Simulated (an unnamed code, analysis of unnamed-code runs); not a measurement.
# V_F (site 1) (0) in a 54-atom cell of Ba2ZnF6 (I4/mmm)

How does the lattice of Ba2ZnF6 (I4/mmm) respond to V_F (site 1) at charge 0, and which states lie at the filling edge? The model is a cell of 54 host atoms with 1 F taken out.

Calculated with the unnamed code; plane-wave PAW DFT, PBEsol; relaxation and single points of a defect supercell.

### Step 1. Starting point

The cell holds 53 atoms: 12 Ba, 6 Zn and 35 F. Cell: a = 8.216 Å, b = 12.323 Å, c = 8.441 Å, α = 104.1°, β = 104.1°, γ = 90.0°. It derives from Ba2ZnF6 (space group I4/mmm). Nearest the centre at fractional (0.374, 0.416, 0.498): Ba1 at 2.57 Å, Ba11 at 2.58 Å, Ba10 at 2.58 Å, Ba37 at 2.59 Å, F4 at 2.90 Å, F42 at 2.90 Å, F13 at 2.90 Å, F33 at 2.90 Å.

Screening for the image-charge correction: ε∞ = (2.72, 2.72, 2.66), ε0 = (22.51, 22.51, 20.31), from a response run on this crystal (DFPT, PBEsol) at that run's own cell.

The cell's shortest repeat is 8.2 Å. The defect is built on the structure that the defect-free cell relaxes to from random displacements, which lies below the symmetric one at these k-points.

Spin is on, and the cell's moment is fixed at 1 μB.

### Step 2. Relaxation, PBEsol

Each atom starts 0.05 Å or so off its site in a random direction. Forces are taken at the zone centre alone. The electron count is odd, so at least one spin is unpaired; this run locks the moment at 1 μB.

File q0_M1.relax_smeared/input.yaml:

```yaml
crystal:
  lattice:
    - [0.0, -8.21559587, 0.0]
    - [12.32339381, 0.0, 0.0]
    - [-2.05389897, 2.05389897, 7.92570126]
  atoms:
    - { symbol: Ba, position: [0.42395473, 0.28272228, 0.69474323] }
    - { symbol: Ba, position: [0.07714702, 0.05167193, 0.30799799] }
    - { symbol: Zn, position: [0.25452557, 0.1666222, -0.00010647] }
    - { symbol: F, position: [0.2668996, 0.21041729, 0.23666752] }
    - { symbol: F, position: [0.22267827, 0.12136423, 0.75998073] }
    - { symbol: F, position: [0.28542775, -0.00079468, 0.00690804] }
    - { symbol: F, position: [0.12389019, 0.25236777, 0.51293648] }
    - { symbol: F, position: [0.37592177, 0.0823624, 0.49175507] }
    - { symbol: F, position: [-0.01222451, 0.15887785, -0.04889434] }
    - { symbol: Ba, position: [0.42386805, 0.61534048, 0.6966615] }
    - { symbol: Ba, position: [0.07279649, 0.38424565, 0.30552644] }
    - { symbol: Zn, position: [0.24713371, 0.50122883, -0.00195162] }
    - { symbol: F, position: [0.31161117, 0.54081328, 0.24074714] }
    - { symbol: F, position: [0.18718903, 0.46601067, 0.75567711] }
    - { symbol: F, position: [0.28476724, 0.33353257, -0.00979315] }
    - { symbol: F, position: [0.12547869, 0.58405018, 0.4977165] }
    - { symbol: F, position: [-0.00024535, 0.46449229, 0.0005078] }
    - { symbol: Ba, position: [0.4261571, 0.94962831, 0.69704093] }
    - { symbol: Ba, position: [0.07730203, 0.71731847, 0.30222717] }
    - { symbol: Zn, position: [0.24932545, 0.83206423, 0.00174033] }
    - { symbol: F, position: [0.32202855, 0.86815471, 0.24432917] }
    - { symbol: F, position: [0.18300761, 0.79323606, 0.7589177] }
    - { symbol: F, position: [0.19318314, 0.66708574, 0.00055415] }
    - { symbol: F, position: [0.12431915, 0.91564597, 0.49929388] }
    - { symbol: F, position: [0.37666453, 0.75042183, 0.50330202] }
    - { symbol: F, position: [0.00359752, 0.87000903, 0.01275485] }
    - { symbol: Ba, position: [0.91802041, 0.28488575, 0.69845747] }
    - { symbol: Ba, position: [0.57844666, 0.04710239, 0.29926834] }
    - { symbol: Zn, position: [0.74539291, 0.16661704, -0.00031576] }
    - { symbol: F, position: [0.84782175, 0.20118279, 0.23755999] }
    - { symbol: F, position: [0.66031691, 0.13279489, 0.75895019] }
    - { symbol: F, position: [0.71318561, -0.0033177, -0.0129484] }
    - { symbol: F, position: [0.62233623, 0.24824337, 0.48638889] }
    - { symbol: F, position: [0.87673651, 0.08439743, 0.5096113] }
    - { symbol: F, position: [0.51508751, 0.17600776, 0.06031722] }
    - { symbol: Ba, position: [0.92345722, 0.61585519, 0.69486812] }
    - { symbol: Ba, position: [0.57067472, 0.38536594, 0.29582898] }
    - { symbol: Zn, position: [0.75174999, 0.50167545, 0.00126451] }
    - { symbol: F, position: [0.80886557, 0.54329649, 0.24400094] }
    - { symbol: F, position: [0.68837906, 0.45883582, 0.75796678] }
    - { symbol: F, position: [0.71804816, 0.33576938, 0.00638044] }
    - { symbol: F, position: [0.62283689, 0.58290754, 0.49883997] }
    - { symbol: F, position: [0.86997494, 0.41615303, 0.4977314] }
    - { symbol: F, position: [0.49993032, 0.5332278, -0.00025274] }
    - { symbol: Ba, position: [0.92763981, 0.94781225, 0.70127805] }
    - { symbol: Ba, position: [0.57672162, 0.71776247, 0.3042902] }
    - { symbol: Zn, position: [0.75234437, 0.83165452, -0.00089764] }
    - { symbol: F, position: [0.80137653, 0.87540197, 0.2416708] }
    - { symbol: F, position: [0.69923223, 0.7879788, 0.7568153] }
    - { symbol: F, position: [0.80646433, 0.66671515, 0.00248241] }
    - { symbol: F, position: [0.62995315, 0.91741003, 0.50558753] }
    - { symbol: F, position: [0.87585913, 0.75022853, 0.49913601] }
    - { symbol: F, position: [0.49869596, 0.79923431, -0.00942876] }
  host:
    repeats: [1, 1, 1]
    atoms:
      - { symbol: Ba, position: [0.42395473, 0.28272228, 0.69474323] }
      - { symbol: Ba, position: [0.07714702, 0.05167193, 0.30799799] }
      # ... 52 more atoms of the perfect host
basis:
  ecutwfc: 420
  xc_grid: 2
hamiltonian:
  xc: pbesol
  pseudopotentials: { kind: paw, paw: { folder: soft_1 }, xc_functional: pbe }
kpoints:
  mp_grid: { grid: [1, 1, 1] }
magnetization:
  spin_polarized: true
  initial_magnetization: 1
  spin_locking: { lock_magnetization: hard }
scf:
  occupations: { method: fermi_dirac, width: 0.01 }
  max_iter: 60
output:
  forces: true
  charged_corrections:
    epsilon: [2.72, 2.72, 2.66]
    static_epsilon: [22.51, 22.51, 20.31]
    defect_position: [0.374047, 0.415912, 0.497908]
relax:
  f_tol: 0.01
  max_steps: 80
  random_displacement: { amplitude: 0.05, seed: 4674 }
checkpoint:
  write: "../q0_M1.relax_smeared.run"
  compress: false
  write_wavefunctions: true
  write_every: 100000
```

The run is started by

```sh
$ dft run input.yaml --threads 4 --pin off --max-ram 11304MiB --backend cpu --events-out ev --progress --plain --runs-dir out
```

Numbers of over 12 decimals in the logs are rounded to 6 here.

Output:

```text
[... repeated set-up lines and file paths are left out, and long positions are rounded to six places ...]
Engine: dft, aarch64-unknown-linux-gnu
Pseudopotentials: kind: paw
Pseudopotential: Ba, paw, valence charge 10, recommended cutoff 420 eV (normal), soft_1/Ba.paw
Pseudopotential: Zn, paw, valence charge 12, recommended cutoff 420 eV (normal), soft_1/Zn.paw
Pseudopotential: F, paw, valence charge 7, recommended cutoff 420 eV (normal), soft_1/F.paw
Functional definition: PBEsol
  exchange = pbesol_x
  correlation = pbesol_c
Crystal: 53 atoms, lattice volume = 802.430 Å³
Basis set: ecut = 420 eV, 15695 PW (Γ), exchange–correlation on 120×180×120 points (8 copies of the dense FFT grid, shifted against one another)
Bands: 272, of which v1, the nominal top of the filled ones, is band 219 counted from 1 (218 counted from 0)
Symmetry: 1 space group operations
k-points: 1
Non-local potential: Ba, projectors of the file, l = 0: 3, l = 1: 2, l = 2: 2, l = 3: 2
Non-local potential: Zn, projectors of the file, l = 0: 2, l = 1: 2, l = 2: 3, l = 3: 1
Non-local potential: F, projectors of the file, l = 0: 2, l = 1: 2, l = 2: 1
PAW form: soft (Blöchl's): semilocal exchange-correlation on the pseudo side does not see the compensation charge
PAW frozen core: Ba, regenerated for the run's functional, and the local potential with it (the file was generated under x = pbe(κ = 0.804, μ = 0.219515), c = pbe(β = 0.066725))
PAW frozen core: Zn, regenerated for the run's functional, and the local potential with it (the file was generated under x = pbe(κ = 0.804, μ = 0.219515), c = pbe(β = 0.066725))
PAW frozen core: F, regenerated for the run's functional, and the local potential with it (the file was generated under x = pbe(κ = 0.804, μ = 0.219515), c = pbe(β = 0.066725))
PAW one-centre angular grid: Ba, 194 points (default); XC on 64 Gauss nodes
PAW one-centre angular grid: Zn, 590 points (default); XC on 64 Gauss nodes
PAW one-centre angular grid: F, 110 points (default); XC on 64 Gauss nodes
Initial density: superposition of atomic densities (chi_scale 0.1, normalization cell, long waves kept (reshape's long-wave potential 0.38 eV rms))
Starting moments: Σ|m| = 1 μB on 53 of 53 sites
Initial wavefunctions: pseudopotential atomic-orbital guess
Functional: x = pbesol(κ = 0.804, μ = 0.123457), c = pbesol(β = 0.046)
SCF iter   1: F=—  HF=-118195.098495 eV  |F-HF|=—  |Δ(HF+E_count)|=         —  Δρ=9.20e-2 (↑9.20e-2 ↓9.13e-2)  dr2=2.31e2  dr2_m=5.64e-2  M=1.000 μB ∫|m|=1.056 μB  β_m=0.30  ethr=3.10e-3  ⟨swp⟩=9.0  Hψ=3076  notcnv=0  defer=80
preconditioner: auto → Resta (q_TF=auto, 2.465 Å⁻¹)  ε∞=5.2  [insulator: Δε(μ)=0.461 eV  Ē_g=13.065 eV  σ=0.010 eV  W_gap=1.00  n_scr=198 (ndim 8)  ℏωp=26.6 eV  f_vac=0.000  D(μ)=0.00/eV (n_scr^D=0)  ε∞_Penn≈5.2]
spin=Collinear: Resta preconditioning applied to the charge; magnetization (m = ρ↑ − ρ↓) channel mixes plain (no charge-response kernel on spin).
SCF iter   2: F=—  HF=-118143.913899 eV  |F-HF|=—  |Δ(HF+E_count)|=    5.12e1  Δρ=2.85e-2 (↑2.85e-2 ↓2.80e-2)  dr2=3.57e1  dr2_m=4.03e-2  M=1.000 μB ∫|m|=1.042 μB  β_m=0.36  ethr=3.10e-3  ⟨swp⟩=4.0  Hψ=1286  notcnv=0  defer=94
SCF iter   3: F=—  HF=-118135.259913 eV  |F-HF|=—  |Δ(HF+E_count)|=    8.65e0  Δρ=1.26e-2 (↑1.24e-2 ↓1.26e-2)  dr2=1.01e1  dr2_m=1.22e-2  M=1.000 μB ∫|m|=1.025 μB  β_m=0.66  ethr=3.10e-3  ⟨swp⟩=3.5  Hψ=916  notcnv=0  defer=99
SCF iter   4: F=—  HF=-118131.604796 eV  |F-HF|=—  |Δ(HF+E_count)|=    3.66e0  Δρ=4.64e-3 (↑4.64e-3 ↓4.63e-3)  dr2=5.54e-1  dr2_m=4.13e-3  M=1.000 μB ∫|m|=1.030 μB  β_m=0.71  ethr=2.31e-3  ⟨swp⟩=4.5  Hψ=1087  notcnv=0  defer=98
SCF iter   5: F=—  HF=-118131.564625 eV  |F-HF|=—  |Δ(HF+E_count)|=   4.02e-2  Δρ=3.38e-3 (↑3.38e-3 ↓3.34e-3)  dr2=2.49e-1  dr2_m=5.89e-4  M=1.000 μB ∫|m|=1.037 μB  β_m=0.67  ethr=1.27e-4  ⟨swp⟩=4.5  Hψ=1051  notcnv=0  defer=98
SCF iter   6: F=—  HF=-118131.509672 eV  |F-HF|=—  |Δ(HF+E_count)|=   5.50e-2  Δρ=8.65e-4 (↑8.36e-4 ↓8.65e-4)  dr2=2.80e-2  dr2_m=3.24e-5  M=1.000 μB ∫|m|=1.041 μB  β_m=0.78  ethr=5.69e-5  ⟨swp⟩=4.5  Hψ=743  notcnv=0  defer=99
SCF iter   7: F=—  HF=-118131.510991 eV  |F-HF|=—  |Δ(HF+E_count)|=   1.32e-3  Δρ=6.06e-4 (↑5.96e-4 ↓6.06e-4)  dr2=7.80e-3  dr2_m=2.16e-6  M=1.000 μB ∫|m|=1.044 μB  β_m=0.68  ethr=6.40e-6  ⟨swp⟩=6.5  Hψ=997  notcnv=0  defer=99
SCF iter   8: F=—  HF=-118131.509556 eV  |F-HF|=—  |Δ(HF+E_count)|=   1.44e-3  Δρ=1.56e-4 (↑1.45e-4 ↓1.56e-4)  dr2=1.11e-3  dr2_m=4.14e-6  M=1.000 μB ∫|m|=1.045 μB  β_m=0.76  ethr=1.79e-6  ⟨swp⟩=4.0  Hψ=923  notcnv=0  defer=99
SCF iter   9: F=—  HF=-118131.510344 eV  |F-HF|=—  |Δ(HF+E_count)|=   7.88e-4  Δρ=5.96e-5 (↑5.96e-5 ↓4.14e-5)  dr2=1.12e-4  dr2_m=6.41e-6  M=1.000 μB ∫|m|=1.045 μB  β_m=0.88  ethr=2.54e-7  ⟨swp⟩=3.5  Hψ=854  notcnv=0  defer=98
SCF iter  10: F=—  HF=-118131.510366 eV  |F-HF|=—  |Δ(HF+E_count)|=   2.28e-5  Δρ=2.53e-5 (↑2.53e-5 ↓2.35e-5)  dr2=2.46e-5  dr2_m=1.73e-7  M=1.000 μB ∫|m|=1.044 μB  β_m=0.94  ethr=2.56e-8  ⟨swp⟩=2.0  Hψ=834  notcnv=0  defer=98
SCF iter  11: F=—  HF=-118131.510372 eV  |F-HF|=—  |Δ(HF+E_count)|=   5.65e-6  Δρ=3.12e-5 (↑3.12e-5 ↓3.12e-5)  dr2=1.77e-5  dr2_m=4.59e-8  M=1.000 μB ∫|m|=1.044 μB  β_m=0.73  ethr=5.62e-9  ⟨swp⟩=2.0  Hψ=859  notcnv=0  defer=98
SCF iter  12: F=—  HF=-118131.510366 eV  |F-HF|=—  |Δ(HF+E_count)|=   6.13e-6  Δρ=6.00e-6 (↑6.00e-6 ↓4.76e-6)  dr2=8.15e-7  dr2_m=9.95e-8  M=1.000 μB ∫|m|=1.044 μB  β_m=0.86  ethr=5.72e-10  ⟨swp⟩=3.0  Hψ=1860  notcnv=0
SCF iter  13: F=-118131.510366 eV  HF=-118131.510366 eV  |F-HF|=2.58e-7  |Δ(HF+E_count)|=   1.55e-7  Δρ=3.62e-6 (↑3.62e-6 ↓3.45e-6)  dr2=2.80e-7  dr2_m=2.97e-9  M=1.000 μB ∫|m|=1.044 μB  ethr=1.86e-10  ⟨swp⟩=3.5  Hψ=1332  notcnv=0
SCF 1 converged in 13 iterations: F = -118131.510366 eV  dr2 = 2.80e-7
  greatest PAW one-centre occupation: 0.995 electrons in one spin orbital (limit 2), on the Zn atom at site 37 (counted from 0), in its partial waves of l = 2
relax step   1: F+E_penalty+E_count = -118131.51036586 eV  Δ(F+E_penalty+E_count) = +0.000e0 eV  max|allowed force component| = 1.157e0 eV/Å  Δτ_max = 0.0000 Å  (13 SCF iters, dr2 threshold 2.50e-6 eV, accepted)
[... the SCF cycles and remarks between the steps are left out from here to the last step ...]
relax step   2: F+E_penalty+E_count = -118131.75923376 eV  Δ(F+E_penalty+E_count) = -2.489e-1 eV  max|allowed force component| = 6.393e-1 eV/Å  Δτ_max = 0.1990 Å  (8 SCF iters, dr2 threshold 8.36e-5 eV, accepted)
relax step   3: F+E_penalty+E_count = -118132.07733231 eV  Δ(F+E_penalty+E_count) = -3.181e-1 eV  max|allowed force component| = 8.947e-2 eV/Å  Δτ_max = 0.2000 Å  (7 SCF iters, dr2 threshold 2.55e-5 eV, accepted)
relax step   4: F+E_penalty+E_count = -118132.13762511 eV  Δ(F+E_penalty+E_count) = -6.029e-2 eV  max|allowed force component| = 5.736e-2 eV/Å  Δτ_max = 0.2000 Å  (10 SCF iters, dr2 threshold 5.00e-7 eV, accepted)
relax step   5: F+E_penalty+E_count = -118132.17042653 eV  Δ(F+E_penalty+E_count) = -3.280e-2 eV  max|allowed force component| = 5.198e-2 eV/Å  Δτ_max = 0.2000 Å  (10 SCF iters, dr2 threshold 2.06e-7 eV, accepted)
relax step   6: F+E_penalty+E_count = -118132.17289139 eV  Δ(F+E_penalty+E_count) = -2.465e-3 eV  max|allowed force component| = 7.719e-2 eV/Å  Δτ_max = 0.1942 Å  (9 SCF iters, dr2 threshold 1.11e-6 eV, accepted)
relax step   7: F+E_penalty+E_count = -118132.21060318 eV  Δ(F+E_penalty+E_count) = -3.771e-2 eV  max|allowed force component| = 2.448e-2 eV/Å  Δτ_max = 0.2000 Å  (7 SCF iters, dr2 threshold 4.89e-6 eV, accepted)
relax step   8: F+E_penalty+E_count = -118132.22440543 eV  Δ(F+E_penalty+E_count) = -1.380e-2 eV  max|allowed force component| = 1.279e-2 eV/Å  Δτ_max = 0.1310 Å  (9 SCF iters, accepted)
relax step   9: F+E_penalty+E_count = -118132.21944933 eV  Δ(F+E_penalty+E_count) = +4.956e-3 eV  max|allowed force component| = 8.777e-2 eV/Å  Δτ_max = 0.1089 Å  (9 SCF iters, rejected (line search))
relax step  10: F+E_penalty+E_count = -118132.22641840 eV  Δ(F+E_penalty+E_count) = -2.013e-3 eV  max|allowed force component| = 4.233e-3 eV/Å  Δτ_max = 0.0455 Å  (8 SCF iters, accepted)
relax step  11: F+E_penalty+E_count = -118132.22637501 eV  Δ(F+E_penalty+E_count) = +4.338e-5 eV  max|allowed force component| = 1.552e-2 eV/Å  Δτ_max = 0.0229 Å  (7 SCF iters, rejected (line search))
relax step  12: F+E_penalty+E_count = -118132.22655257 eV  Δ(F+E_penalty+E_count) = -1.342e-4 eV  max|allowed force component| = 1.070e-2 eV/Å  Δτ_max = 0.0112 Å  (6 SCF iters, accepted)
SCF iter   1: F=—  HF=-118132.226052 eV  |F-HF|=—  |Δ(HF+E_count)|=         —  Δρ=2.39e-4 (↑2.39e-4 ↓2.29e-4)  dr2=8.25e-4  dr2_m=1.06e-6  M=1.000 μB ∫|m|=1.053 μB  β_m=0.30  ethr=2.08e-6  ⟨swp⟩=5.0  Hψ=1308  notcnv=0  defer=94
SCF iter   2: F=—  HF=-118132.225891 eV  |F-HF|=—  |Δ(HF+E_count)|=   1.62e-4  Δρ=1.59e-4 (↑1.59e-4 ↓1.52e-4)  dr2=3.74e-4  dr2_m=5.04e-7  M=1.000 μB ∫|m|=1.053 μB  β_m=0.59  ethr=1.89e-7  ⟨swp⟩=1.0  Hψ=626  notcnv=0  defer=94
SCF iter   3: F=—  HF=-118132.225753 eV  |F-HF|=—  |Δ(HF+E_count)|=   1.38e-4  Δρ=1.76e-5 (↑1.73e-5 ↓1.76e-5)  dr2=5.03e-6  dr2_m=1.18e-8  M=1.000 μB ∫|m|=1.053 μB  β_m=0.66  ethr=8.56e-8  ⟨swp⟩=2.0  Hψ=860  notcnv=0  defer=94
SCF iter   4: F=—  HF=-118132.226625 eV  |F-HF|=—  |Δ(HF+E_count)|=   8.72e-4  Δρ=8.44e-6 (↑8.42e-6 ↓8.44e-6)  dr2=1.38e-6  dr2_m=1.84e-9  M=1.000 μB ∫|m|=1.053 μB  β_m=0.67  ethr=1.15e-9  ⟨swp⟩=2.0  Hψ=837  notcnv=0  defer=94
SCF iter   5: F=—  HF=-118132.226625 eV  |F-HF|=—  |Δ(HF+E_count)|=   5.56e-8  Δρ=1.70e-6 (↑1.70e-6 ↓1.66e-6)  dr2=1.13e-7  dr2_m=8.12e-11  M=1.000 μB ∫|m|=1.053 μB  β_m=0.80  ethr=3.16e-10  ⟨swp⟩=2.0  Hψ=837  notcnv=0  defer=94
SCF iter   6: F=-118132.226625 eV  HF=-118132.226625 eV  |F-HF|=1.88e-8  |Δ(HF+E_count)|=   3.52e-8  Δρ=1.16e-6 (↑1.15e-6 ↓1.16e-6)  dr2=2.37e-8  dr2_m=1.37e-11  M=1.000 μB ∫|m|=1.053 μB  ethr=2.29e-11  ⟨swp⟩=3.5  Hψ=1333  notcnv=0
SCF 13 converged in 6 iterations: F = -118132.226625 eV  dr2 = 2.37e-8
relax step  13: F+E_penalty+E_count = -118132.22662462 eV  Δ(F+E_penalty+E_count) = -7.205e-5 eV  max|allowed force component| = 4.438e-3 eV/Å  Δτ_max = 0.0079 Å  (6 SCF iters, accepted)
NSCF: frozen V_eff on 1 k-points
the band table was solved once a step of the walk had ended and its energy, with any forces and stress, was formed, with the checks that follow a solve (2261 applications of the Hamiltonian). They found nothing against the state; [...]
SCF converged after 6 iterations
Stability checked in part: among states of this total moment the steps that led to this state did not find it unstable. No probe was made; neither looks for a lower state of another moment (fixed_total_moment; see scf.lower_state_search)
Magnetization: 1.0000 μB (219.0000 up, 218.0000 down)
Absolute magnetization: 1.0698 μB (∫|ρ↑−ρ↓|, with the PAW one-centre terms)
Spin contamination: 0.0004 ħ² per cell (⟨S²⟩ above its minimum at these occupations)
Per-site moments (μB) at R_I (Å): [(0.00415539, 1.058057), (0.00185683, 1.048446), (0.015686, 0.811889), [... 50 left out ...]
Free energy (F): -118132.226625 eV
Harris-Foulkes:  -118132.226625 eV  (|F-HF|=1.88e-8)
Internal energy: -118132.226625 eV  (E = F + TS)
E sigma→0 (E₀):  -118132.226625 eV
Fermi energy:    10.124642 (↑ 10.673713, ↓ 7.848588) eV
--- Per-component energies (eV) ---
  E_band       = -888.955392
  E_kinetic    = 9712.472122
  E_local      = -37274.868062  (includes V_loc(G=0)·N_el)
  E_nonlocal   = 9168.949772
  E_hartree    = 14200.060174
  E_xc         = -5493.122868
  E_vxc        = -5289.983055  (∫ρ·V_xc dr)
  E_paw        = -79435.064909  (= ΣΔE_a)
  E_vpaw       = -5605.671058  (= ΣTr[D̂ρ^β])
  E_aug_tail   = 0.022729  (compensation charges beyond the density's cutoff)
  E_ewald      = -29018.762461
  E_core_change = 8.086879  (= ΣΔE_core)
  E_smearing   = -0.000000  (= −TS)
  E_closure    = 0.000000  (closes the sum)
  Σ components = -118132.226625   (vs F -118132.226625, Δ=0.00e0)
--- Forces (eV/Å), atoms counted from 1 ---
  atom   1  Ba     0.00292012     0.00189938     0.00212977
  atom   2  Ba     0.00039933    -0.00342436    -0.00221395
  [... 1 atom left out ...]
  atom   4  F     -0.00096033    -0.00045460     0.00046197
  [... 5 atoms left out ...]
  atom  10  Ba    -0.00077898    -0.00138041     0.00277557
  atom  11  Ba     0.00156812    -0.00247497    -0.00182272
  [... 1 atom left out ...]
  atom  13  F     -0.00004545     0.00044226     0.00004088
  atom  14  F     -0.00023166    -0.00014375    -0.00051573
  [... 18 atoms left out ...]
  atom  33  F     -0.00169114    -0.00056082    -0.00087068
  [... 3 atoms left out ...]
  atom  37  Ba     0.00432941     0.00118696    -0.00043447
  [... 2 atoms left out ...]
  atom  40  F     -0.00047031     0.00000120    -0.00087849
  [... 1 atom left out ...]
  atom  42  F     -0.00016624    -0.00033672    -0.00087327
  [... 11 atoms left out ...]
  max |Σ_I F_I| component: 4.74e-5 eV/Å
--- Band table (eV) ---
  k-point 0 ↑: bands = ["-18.6617", "-18.5386", "-18.4722", "-18.4431", [... 264 left out ...] "15.2138", "15.2523", "15.2942", "15.3024"]
  k-point 0 ↓: bands = ["-18.6548", "-18.5329", "-18.4685", "-18.4371", [... 264 left out ...] "15.2369", "15.2775", "15.3162", "15.3238"]
--- Relaxed structure (13 steps of the walk, 11 accepted, 0 SCFs on fresh bases) ---
  F+E_penalty+E_count = -118132.22662462 eV   max|allowed force component| = 4.438e-3 eV/Å
  atoms:
    - { symbol: Ba, position: [0.420844, 0.273748, 0.709603] }
    - { symbol: Ba, position: [0.075664, 0.049339, 0.300543] }
    [... 1 atom left out ...]
    - { symbol: F, position: [0.301740, 0.247901, 0.248927] }
    [... 5 atoms left out ...]
    - { symbol: Ba, position: [0.429964, 0.627418, 0.713873] }
    - { symbol: Ba, position: [0.060467, 0.384127, 0.305457] }
    [... 1 atom left out ...]
    - { symbol: F, position: [0.276010, 0.515442, 0.233194] }
    - { symbol: F, position: [0.251564, 0.461029, 0.744999] }
    [... 18 atoms left out ...]
    - { symbol: F, position: [0.611769, 0.253839, 0.495423] }
    [... 3 atoms left out ...]
    - { symbol: Ba, position: [0.578419, 0.384005, 0.294134] }
    [... 2 atoms left out ...]
    - { symbol: F, position: [0.626849, 0.455010, 0.750270] }
    [... 1 atom left out ...]
    - { symbol: F, position: [0.615557, 0.578524, 0.495865] }
    [... 11 atoms left out ...]
```

The job ended after 2.7 min (4 threads of Arm Neoverse V1, shared host; peak memory 1.6 GiB).

Relaxation path:

```tsv
step	energy less that of the first step (eV)	largest force component (eV/Å)
1	0.0000	1.1568
2	-0.2489	0.6393
3	-0.5670	0.0895
4	-0.6273	0.0574
5	-0.6601	0.0520
6	-0.6625	0.0772
7	-0.7002	0.0245
8	-0.7140	0.0128
9	-0.7091	0.0878
10	-0.7161	0.0042
11	-0.7160	0.0155
12	-0.7162	0.0107
13	-0.7163	0.0044
```

Relaxation steps 9, 11 were tried and not accepted.

The atoms that moved most (Å, from the sites as typed, ahead of the random displacement, the mean shift of all atoms taken out):

```tsv
atom	dx	dy	dz	length
F17	0.436	0.005	-0.590	0.733
F15	-0.049	0.495	-0.354	0.611
F14	-0.037	-0.554	-0.080	0.561
F35	0.407	0.002	-0.371	0.551
F44	-0.368	0.009	0.408	0.550
F41	-0.032	-0.545	-0.021	0.546
F9	-0.382	0.007	0.384	0.542
F4	0.439	-0.265	0.102	0.522
```

The largest force component ends at 0.0044 eV/Å, within the tolerance of 0.01 eV/Å. The energy fell by 0.72 eV, counted from the randomly displaced start.

The atoms nearest to the centre after the run:

```tsv
atom	distance (Å)
F14	2.476
F4	2.516
F40	2.536
Ba37	2.647
Ba11	2.661
Ba1	2.757
F13	2.758
Ba10	2.758
F33	2.793
```

[end of part 1 of 2]

[Logs are printed without paths, hosts, clocks, repeated set-up lines and the standing remarks that a program may print on its own settings, such as how far it seeks lower states.]

[Hosts, paths, dates, database ids (printed as entryN), source tags and the programs' standing remarks are cut or masked in the printed files.]

[A defect's name tells the site on which it was built; relaxed atoms can leave that site.]

[For some hosts the program warned that the k-mesh of the response run may be too coarse for force constants and the static dielectric constant; such warnings are not shown here.]
